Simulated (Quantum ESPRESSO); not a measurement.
# LiF (Griceite): the gap against the share of exact exchange, part 2 of 3

How does the gap of LiF (Griceite) depend on the share of exact exchange in a hybrid functional?

Quantum ESPRESSO 7.5; DFT PBE, scalar-relativistic, plane waves, PseudoDojo norm-conserving pseudopotentials, table sr-pbe-0.4.1-standard (the session's first sound run).

So far, gap on the ground-state mesh (eV): step 2 (ground state) 9.11.

### Step 3. Hybrid run, α = 0.01

A share α of the semilocal exchange (in the screened form, of its short-range part) is replaced by exact exchange; cell, mesh and files are the same in all hybrid runs, which are listed by α.

This step: DFT PBE0-type hybrid, scalar-relativistic, plane waves, PseudoDojo norm-conserving pseudopotentials, table sr-pbe-0.4.1-standard (Quantum ESPRESSO 7.5).

scf.in reads:

```
&control
   calculation = 'scf'
   prefix = 'x'
   outdir = './tmp'
   pseudo_dir = './pseudo'
   tprnfor = .false.
   tstress = .false.
/
&system
   ibrav = 0
   nat = 2
   ntyp = 2
   ecutwfc = 84.0
   input_dft = 'pbe0'
   occupations = 'fixed'
   nbnd = 7
   nqx1 = 4
   nqx2 = 4
   nqx3 = 4
   ecutfock = 126
   exx_fraction = 0.01
/
&electrons
   conv_thr = 1.0d-08
   mixing_beta = 0.7
   electron_maxstep = 100
/
ATOMIC_SPECIES
 Li      6.9400  Li.upf
 F      18.9984  F.upf
CELL_PARAMETERS angstrom
     0.000000000    2.014000000    2.014000000
     2.014000000    0.000000000    2.014000000
     2.014000000    2.014000000    0.000000000
ATOMIC_POSITIONS crystal
 Li     0.000000000   0.000000000   0.000000000
 F      0.500000000   0.500000000   0.500000000
K_POINTS automatic
 4 4 4 0 0 0
```

Command:

```sh
> OMP_NUM_THREADS=1 mpirun -n 4 pw.x -nk 4 -in scf.in > scf.out
```

The program printed:

```text
[banner, memory and clock lines left out]
Program PWSCF v.7.5

     IMPORTANT: XC functional enforced from input :
     Exchange-correlation= PBE0
                           (   6   4   8   4   0   0   0)
     EXX-fraction              =        0.25
     Any further DFT definition will be discarded
     Please, verify this is what you really want

     EXX fraction changed:   0.01
     Message from routine setup :
     BEWARE: nonlinear core correction is not consistent with hybrid XC
     Message from routine setup:
     using ibrav=0 with symmetry is DISCOURAGED, use correct ibrav instead

     EXX: q-point mesh:     4    4    4
     EXX: setup a grid of 64 q-points centered on each k-point
     (k+q)-points:
   0.0000000   0.0000000   0.0000000         1    1
   0.1767767   0.1767767  -0.1767767         2    1
  -0.3535534  -0.3535534   0.3535534         3    1
  -0.1767767  -0.1767767   0.1767767         2   -1
   0.1767767  -0.1767767   0.1767767         2    4
   0.3535534   0.0000000  -0.0000000         4    1
  -0.1767767  -0.5303301   0.5303301         5    1
   0.0000000  -0.3535534   0.3535534         6    1
  -0.3535534   0.3535534  -0.3535534         3    4
  -0.1767767   0.5303301  -0.5303301         5    4
  -0.7071068  -0.0000000   0.0000000         7    1
   0.1767767  -0.5303301   0.5303301         5   -4
  -0.1767767   0.1767767  -0.1767767         2   -4
  -0.0000000   0.3535534  -0.3535534         6   -1
   0.1767767   0.5303301  -0.5303301         5   -1
  -0.3535534  -0.0000000   0.0000000         4   -1
[...]
0.5303301  -0.5303301   0.1767767         5   12
   0.7071068  -0.3535534   0.0000000         8   -1
   0.1767767   0.5303301   0.5303301         5    2
  -0.3535534  -0.0000000  -0.3535534         6    5
   0.0000000  -0.0000000  -0.3535534         4   -9
  -0.5303301  -0.5303301   0.1767767         5   -9
  -0.3535534  -0.3535534   0.0000000         6   -9
  -0.1767767  -0.1767767  -0.1767767         2    2

     G-vector sticks info

     bravais-lattice index     =            0
     lattice parameter (alat)  =       5.3824  a.u.
     unit-cell volume          =     110.2567 (a.u.)^3
     number of atoms/cell      =            2
     number of atomic types    =            2
     number of electrons       =        10.00
     number of Kohn-Sham states=            7
     kinetic-energy cutoff     =      84.0000  Ry
     charge density cutoff     =     336.0000  Ry
     cutoff for Fock operator  =     126.0000  Ry
     scf convergence threshold =      1.0E-08
     mixing beta               =       0.7000
     number of iterations used =            8  plain     mixing
     Exchange-correlation= PBE0
                           (   6   4   8   4   0   0   0)
     EXX-fraction              =        0.01

     celldm(1)=   5.382367  celldm(2)=   0.000000  celldm(3)=   0.000000
     celldm(4)=   0.000000  celldm(5)=   0.000000  celldm(6)=   0.000000

     crystal axes: (cart. coord. in units of alat)
               a(1) = (   0.000000   0.707107   0.707107 )
               a(2) = (   0.707107   0.000000   0.707107 )
               a(3) = (   0.707107   0.707107   0.000000 )

     reciprocal axes: (cart. coord. in units 2 pi/alat)
               b(1) = ( -0.707107  0.707107  0.707107 )
               b(2) = (  0.707107 -0.707107  0.707107 )
               b(3) = (  0.707107  0.707107 -0.707107 )

     PseudoPot. # 1 for Li read from file:
     ./pseudo/Li.upf
     Pseudo is Norm-conserving, Zval =  3.0
     Using radial grid of 1944 points,  4 beta functions with:
                l(1) =   0
                l(2) =   0
                l(3) =   1
                l(4) =   1

     PseudoPot. # 2 for F  read from file:
     ./pseudo/F.upf
     Pseudo is Norm-conserving + core correction, Zval =  7.0
     Using radial grid of  832 points,  5 beta functions with:
                l(1) =   0
                l(2) =   0
                l(3) =   1
                l(4) =   1
                l(5) =   2

     atomic species   valence    mass     pseudopotential
     Li                3.00     6.94000     Li( 1.00)
     F                 7.00    18.99840     F ( 1.00)

     48 Sym. Ops., with inversion, found

   Cartesian axes

     site n.     atom                  positions (alat units)
         1        Li     tau(   1) = (   0.0000000   0.0000000   0.0000000  )
         2        F      tau(   2) = (   0.7071068   0.7071068   0.7071068  )

     number of k points=     8
                       cart. coord. in units 2pi/alat
        k(    1) = (   0.0000000   0.0000000   0.0000000), wk =   0.0312500
        k(    2) = (   0.1767767   0.1767767  -0.1767767), wk =   0.2500000
        k(    3) = (  -0.3535534  -0.3535534   0.3535534), wk =   0.1250000
        k(    4) = (   0.3535534   0.0000000   0.0000000), wk =   0.1875000
        k(    5) = (  -0.1767767  -0.5303301   0.5303301), wk =   0.7500000
        k(    6) = (   0.0000000  -0.3535534   0.3535534), wk =   0.3750000
        k(    7) = (  -0.7071068   0.0000000   0.0000000), wk =   0.0937500
        k(    8) = (  -0.7071068   0.3535534   0.0000000), wk =   0.1875000

     Dense  grid:    11575 G-vectors     FFT dimensions: (  32,  32,  32)

     EXX: ACE will be initialized later

     Initial potential from superposition of free atoms

     starting charge       9.9954, renormalised to      10.0000
     Starting wfcs are    6 randomized atomic wfcs +    1 random wfcs

     per-process dynamical memory:    11.7 Mb

     Self-consistent Calculation

     iteration #  1     ecut=    84.00 Ry     beta= 0.70
     Davidson diagonalization with overlap
     ethr =  1.00E-02,  avg # of iterations =  3.2

     total energy              =     -63.93398678 Ry
     estimated scf accuracy    <       0.11979860 Ry

     iteration #  2     ecut=    84.00 Ry     beta= 0.70
     Davidson diagonalization with overlap
     ethr =  1.20E-03,  avg # of iterations =  2.0

     total energy              =     -63.96788278 Ry
     estimated scf accuracy    <       0.07068408 Ry

     iteration #  3     ecut=    84.00 Ry     beta= 0.70
     Davidson diagonalization with overlap
     ethr =  7.07E-04,  avg # of iterations =  2.0

     total energy              =     -63.98211473 Ry
     estimated scf accuracy    <       0.00060209 Ry

     iteration #  4     ecut=    84.00 Ry     beta= 0.70
     Davidson diagonalization with overlap
     ethr =  6.02E-06,  avg # of iterations =  4.0

     total energy              =     -63.98221097 Ry
     estimated scf accuracy    <       0.00005504 Ry

     iteration #  5     ecut=    84.00 Ry     beta= 0.70
     Davidson diagonalization with overlap
     ethr =  5.50E-07,  avg # of iterations =  1.2

     total energy              =     -63.98221705 Ry
     estimated scf accuracy    <       0.00000166 Ry

     iteration #  6     ecut=    84.00 Ry     beta= 0.70
     Davidson diagonalization with overlap
     ethr =  1.66E-08,  avg # of iterations =  2.0

     total energy              =     -63.98221770 Ry
     estimated scf accuracy    <       0.00000019 Ry

     iteration #  7     ecut=    84.00 Ry     beta= 0.70
     Davidson diagonalization with overlap
     ethr =  1.93E-09,  avg # of iterations =  1.2

     total energy              =     -63.98221770 Ry
     estimated scf accuracy    <       0.00000002 Ry

     iteration #  8     ecut=    84.00 Ry     beta= 0.70
     Davidson diagonalization with overlap
     ethr =  2.47E-10,  avg # of iterations =  2.0

     End of self-consistent calculation

          k = 0.0000 0.0000 0.0000 (  1459 PWs)   bands (ev):

   -39.9384 -18.9826   0.9098   0.9098   0.9098  10.0229  24.8959

          k = 0.1768 0.1768-0.1768 (  1423 PWs)   bands (ev):

   -39.9093 -18.7750  -0.4496   0.7935   0.7935  11.2852  18.8896

          k =-0.3536-0.3536 0.3536 (  1458 PWs)   bands (ev):

   -39.8801 -18.5515  -1.5915   0.6841   0.6841  11.7363  17.6523

          k = 0.3536 0.0000 0.0000 (  1427 PWs)   bands (ev):

   -39.9006 -18.6782  -0.5084   0.4051   0.4051  12.3418  19.7285

          k =-0.1768-0.5303 0.5303 (  1439 PWs)   bands (ev):

   -39.8726 -18.4213  -1.4412  -0.2438   0.2877  13.9078  16.7726

          k = 0.0000-0.3536 0.3536 (  1428 PWs)   bands (ev):

   -39.8812 -18.5262  -0.9386  -0.4082   0.6675  13.0303  16.7307

          k =-0.7071 0.0000 0.0000 (  1428 PWs)   bands (ev):

   -39.8650 -18.2859  -2.0730  -0.0800  -0.0800  15.7289  18.3938

          k =-0.7071 0.3536 0.0000 (  1448 PWs)   bands (ev):

   -39.8640 -18.3128  -1.1494  -1.1494   0.1192  15.9861  15.9861

     highest occupied, lowest unoccupied level (ev):     0.9098   10.0229

!    total energy              =     -63.98221771 Ry
     estimated scf accuracy    <          1.8E-09 Ry

     convergence has been achieved in   8 iterations

     Using ACE for calculation of exact exchange

     EXX grid:     2685 G-vectors     FFT dimensions: (  20,  20,  20)
     ACE projected onto     7 (nbndproj) and applied to     7 (nbnd) bands

     EXX: now go back to refine exchange calculation

     per-process dynamical memory:    72.7 Mb

     Self-consistent Calculation

     iteration #  1     ecut=    84.00 Ry     beta= 0.70
     Davidson diagonalization with overlap
     ethr =  2.47E-10,  avg # of iterations =  4.0

     total energy              =     -63.96592861 Ry
     estimated scf accuracy    <       0.00000072 Ry

     iteration #  2     ecut=    84.00 Ry     beta= 0.70
     Davidson diagonalization with overlap
     ethr =  7.16E-09,  avg # of iterations =  1.0

     total energy              =     -63.96592861 Ry
     estimated scf accuracy    <       0.00000007 Ry

     iteration #  3     ecut=    84.00 Ry     beta= 0.70
     Davidson diagonalization with overlap
     ethr =  6.75E-10,  avg # of iterations =  2.0

     total energy              =     -63.96592861 Ry
     estimated scf accuracy    <       0.00000002 Ry

     iteration #  4     ecut=    84.00 Ry     beta= 0.70
     Davidson diagonalization with overlap
     ethr =  2.22E-10,  avg # of iterations =  2.0

     End of self-consistent calculation

          k = 0.0000 0.0000 0.0000 (  1459 PWs)   bands (ev):

   -40.0926 -19.1348   0.8266   0.8266   0.8266  10.0608  24.9537

          k = 0.1768 0.1768-0.1768 (  1423 PWs)   bands (ev):

   -40.0634 -18.9270  -0.5367   0.7097   0.7097  11.3254  18.9370

          k =-0.3536-0.3536 0.3536 (  1458 PWs)   bands (ev):

   -40.0342 -18.7030  -1.6820   0.6000   0.6000  11.7751  17.7068

          k = 0.3536 0.0000 0.0000 (  1427 PWs)   bands (ev):

   -40.0547 -18.8301  -0.5948   0.3201   0.3201  12.3849  19.7666

          k =-0.1768-0.5303 0.5303 (  1439 PWs)   bands (ev):

   -40.0266 -18.5728  -1.5305  -0.3303   0.2024  13.9520  16.8206

          k = 0.0000-0.3536 0.3536 (  1428 PWs)   bands (ev):

   -40.0352 -18.6779  -1.0269  -0.4951   0.5831  13.0735  16.7773

          k =-0.7071 0.0000 0.0000 (  1428 PWs)   bands (ev):

   -40.0190 -18.4371  -2.1633  -0.1662  -0.1662  15.7814  18.4402

          k =-0.7071 0.3536 0.0000 (  1448 PWs)   bands (ev):

   -40.0180 -18.4643  -1.2378  -1.2378   0.0329  16.0342  16.0342

     highest occupied, lowest unoccupied level (ev):     0.8266   10.0608

!    total energy              =     -63.96592862 Ry
     estimated scf accuracy    <          9.7E-12 Ry

     convergence has been achieved in   4 iterations

     Using ACE for calculation of exact exchange
     ACE projected onto     7 (nbndproj) and applied to     7 (nbnd) bands

     total energy              =     -63.96592864 Ry
     Harris-Foulkes estimate   =     -63.96592864 Ry
     est. exchange err (dexx)  =       0.00000002 Ry
     - averaged Fock potential =       0.24350763 Ry
     + Fock energy (ACE)       =      -0.12175947 Ry

     EXX: now go back to refine exchange calculation

     per-process dynamical memory:    71.3 Mb

     Self-consistent Calculation

     iteration #  1     ecut=    84.00 Ry     beta= 0.70
     Davidson diagonalization with overlap
     ethr =  2.22E-10,  avg # of iterations =  1.0

     Threshold (ethr) on eigenvalues was too large:
     Diagonalizing with lowered threshold

     Davidson diagonalization with overlap
     ethr =  2.89E-13,  avg # of iterations =  1.5

     End of self-consistent calculation

          k = 0.0000 0.0000 0.0000 (  1459 PWs)   bands (ev):

   -40.0926 -19.1348   0.8266   0.8266   0.8266  10.0609  24.9537

          k = 0.1768 0.1768-0.1768 (  1423 PWs)   bands (ev):

   -40.0634 -18.9270  -0.5367   0.7097   0.7097  11.3255  18.9371

          k =-0.3536-0.3536 0.3536 (  1458 PWs)   bands (ev):

   -40.0342 -18.7030  -1.6820   0.6000   0.6000  11.7752  17.7068

          k = 0.3536 0.0000 0.0000 (  1427 PWs)   bands (ev):

   -40.0547 -18.8301  -0.5948   0.3201   0.3201  12.3850  19.7666

          k =-0.1768-0.5303 0.5303 (  1439 PWs)   bands (ev):

   -40.0266 -18.5728  -1.5305  -0.3304   0.2024  13.9520  16.8206

          k = 0.0000-0.3536 0.3536 (  1428 PWs)   bands (ev):

   -40.0352 -18.6779  -1.0269  -0.4951   0.5831  13.0736  16.7773

          k =-0.7071 0.0000 0.0000 (  1428 PWs)   bands (ev):

   -40.0190 -18.4371  -2.1633  -0.1662  -0.1662  15.7815  18.4402

          k =-0.7071 0.3536 0.0000 (  1448 PWs)   bands (ev):

   -40.0179 -18.4643  -1.2378  -1.2378   0.0329  16.0342  16.0342

     highest occupied, lowest unoccupied level (ev):     0.8266   10.0609

!    total energy              =     -63.96592864 Ry
     estimated scf accuracy    <          2.9E-11 Ry

     convergence has been achieved in   1 iterations

     Using ACE for calculation of exact exchange
     ACE projected onto     7 (nbndproj) and applied to     7 (nbnd) bands
     BEWARE: negative dexx:  -0.116E-10

!!   total energy              =     -63.96592864 Ry
     Harris-Foulkes estimate   =     -63.96592864 Ry
     est. exchange err (dexx)  =          1.2E-11 Ry
     - averaged Fock potential =       0.24351908 Ry
     + Fock energy (ACE)       =      -0.12175960 Ry

     EXX self-consistency reached

     XML data file, charge density, pseudopotentials, collected wavefunctions
```

Elapsed: 3.1 s, on 4 MPI ranks of Arm Neoverse V2, shared host; peak memory 0.11 GiB.

Numbers from this step:

- free energy: -870.3008 eV
- energy per atom: -435.1504 eV
- gap on the mesh of this run: 9.234 eV

At α = 0.01 the gap is 9.234 eV.

### Step 4. Hybrid run, α = 0.05

The geometry of step 3 again, with the exact exchange changed.

scf.in: that of step 3 with these lines changed.

```diff
@@ -20,3 +20,3 @@
    ecutfock = 126
-   exx_fraction = 0.01
+   exx_fraction = 0.05
 /
```

The program printed:

```text
[banner, memory and clock lines left out]
Program PWSCF v.7.5

     IMPORTANT: XC functional enforced from input :
     Exchange-correlation= PBE0
                           (   6   4   8   4   0   0   0)
     EXX-fraction              =        0.25
     Any further DFT definition will be discarded
     Please, verify this is what you really want

     EXX fraction changed:   0.05
     Message from routine setup :
     BEWARE: nonlinear core correction is not consistent with hybrid XC
[...]
estimated scf accuracy    <          8.5E-09 Ry

     convergence has been achieved in   1 iterations

     Using ACE for calculation of exact exchange
     ACE projected onto     7 (nbndproj) and applied to     7 (nbnd) bands

!!   total energy              =     -63.90086212 Ry
     Harris-Foulkes estimate   =     -63.90086212 Ry
     est. exchange err (dexx)  =          1.0E-09 Ry
     - averaged Fock potential =       1.21805648 Ry
     + Fock energy (ACE)       =      -0.60903339 Ry

     EXX self-consistency reached

     XML data file, charge density, pseudopotentials, collected wavefunctions
```

It took 3 s on 4 MPI ranks; peak memory 0.1 GiB; 12 s of CPU time.

At α = 0.05 the gap is 9.721 eV, +487 meV from α = 0.01.

### Step 5. Hybrid run, α = 0.1

Against step 4, at the same geometry, the exact exchange changes.

scf.in: that of step 4 with these lines changed.

```diff
@@ -20,3 +20,3 @@
    ecutfock = 126
-   exx_fraction = 0.05
+   exx_fraction = 0.1
 /
```

The program printed:

```text
[banner, memory and clock lines left out]
Program PWSCF v.7.5

     IMPORTANT: XC functional enforced from input :
     Exchange-correlation= PBE0
                           (   6   4   8   4   0   0   0)
     EXX-fraction              =        0.25
     Any further DFT definition will be discarded
     Please, verify this is what you really want

     EXX fraction changed:   0.10
     Message from routine setup :
     BEWARE: nonlinear core correction is not consistent with hybrid XC
[...]
estimated scf accuracy    <          4.0E-09 Ry

     convergence has been achieved in   1 iterations

     Using ACE for calculation of exact exchange
     ACE projected onto     7 (nbndproj) and applied to     7 (nbnd) bands

!!   total energy              =     -63.81972804 Ry
     Harris-Foulkes estimate   =     -63.81972804 Ry
     est. exchange err (dexx)  =          2.1E-10 Ry
     - averaged Fock potential =       2.43725847 Ry
     + Fock energy (ACE)       =      -1.21862449 Ry

     EXX self-consistency reached

     XML data file, charge density, pseudopotentials, collected wavefunctions
```

Elapsed: 3.7 s, on 4 MPI ranks; peak memory 0.11 GiB.

At α = 0.1 the gap is 10.332 eV, +610 meV from α = 0.05.

### Step 6. Hybrid run, α = 0.15

The geometry of step 5 again, with the exact exchange changed.

scf.in: that of step 5 with these lines changed.

```diff
@@ -20,3 +20,3 @@
    ecutfock = 126
-   exx_fraction = 0.1
+   exx_fraction = 0.15
 /
```

The program printed:

```text
[banner, memory and clock lines left out]
Program PWSCF v.7.5

     IMPORTANT: XC functional enforced from input :
     Exchange-correlation= PBE0
                           (   6   4   8   4   0   0   0)
     EXX-fraction              =        0.25
     Any further DFT definition will be discarded
     Please, verify this is what you really want

     EXX fraction changed:   0.15
     Message from routine setup :
     BEWARE: nonlinear core correction is not consistent with hybrid XC
[...]
estimated scf accuracy    <          2.7E-09 Ry

     convergence has been achieved in   1 iterations

     Using ACE for calculation of exact exchange
     ACE projected onto     7 (nbndproj) and applied to     7 (nbnd) bands

!!   total energy              =     -63.73881078 Ry
     Harris-Foulkes estimate   =     -63.73881078 Ry
     est. exchange err (dexx)  =          1.0E-09 Ry
     - averaged Fock potential =       3.65754594 Ry
     + Fock energy (ACE)       =      -1.82878197 Ry

     EXX self-consistency reached

     XML data file, charge density, pseudopotentials, collected wavefunctions
```

It took 3.7 s on 4 MPI ranks; peak memory 0.1 GiB.

At α = 0.15 the gap is 10.946 eV, +614 meV from α = 0.1.

### Step 7. Hybrid run, α = 0.2

Against step 6, at the same geometry, the exact exchange changes.

scf.in: that of step 6 with these lines changed.

```diff
@@ -20,3 +20,3 @@
    ecutfock = 126
-   exx_fraction = 0.15
+   exx_fraction = 0.2
 /
```

The program printed:

```text
[banner, memory and clock lines left out]
Program PWSCF v.7.5

     IMPORTANT: XC functional enforced from input :
     Exchange-correlation= PBE0
                           (   6   4   8   4   0   0   0)
     EXX-fraction              =        0.25
     Any further DFT definition will be discarded
     Please, verify this is what you really want

     EXX fraction changed:   0.20
     Message from routine setup :
     BEWARE: nonlinear core correction is not consistent with hybrid XC
[...]
estimated scf accuracy    <          3.1E-09 Ry

     convergence has been achieved in   2 iterations

     Using ACE for calculation of exact exchange
     ACE projected onto     7 (nbndproj) and applied to     7 (nbnd) bands

!!   total energy              =     -63.65810587 Ry
     Harris-Foulkes estimate   =     -63.65810588 Ry
     est. exchange err (dexx)  =          5.2E-09 Ry
     - averaged Fock potential =       4.87884409 Ry
     + Fock energy (ACE)       =      -2.43943555 Ry

     EXX self-consistency reached

     XML data file, charge density, pseudopotentials, collected wavefunctions
```

The job ended after 3.7 s (4 MPI ranks; peak memory 0.1 GiB).

At α = 0.2 the gap is 11.562 eV, +616 meV from α = 0.15.

[end of part 2 of 3]

[Launcher and loader lines and one remark on files are left out of these logs.]

[Logs are printed without paths, hosts, clocks, repeated set-up lines and the standing remarks that a program may print on its own settings, such as how far it seeks lower states.]

[Hosts, paths, dates, database ids (printed as entryN), source tags and the programs' standing remarks are cut or masked in the printed files.]
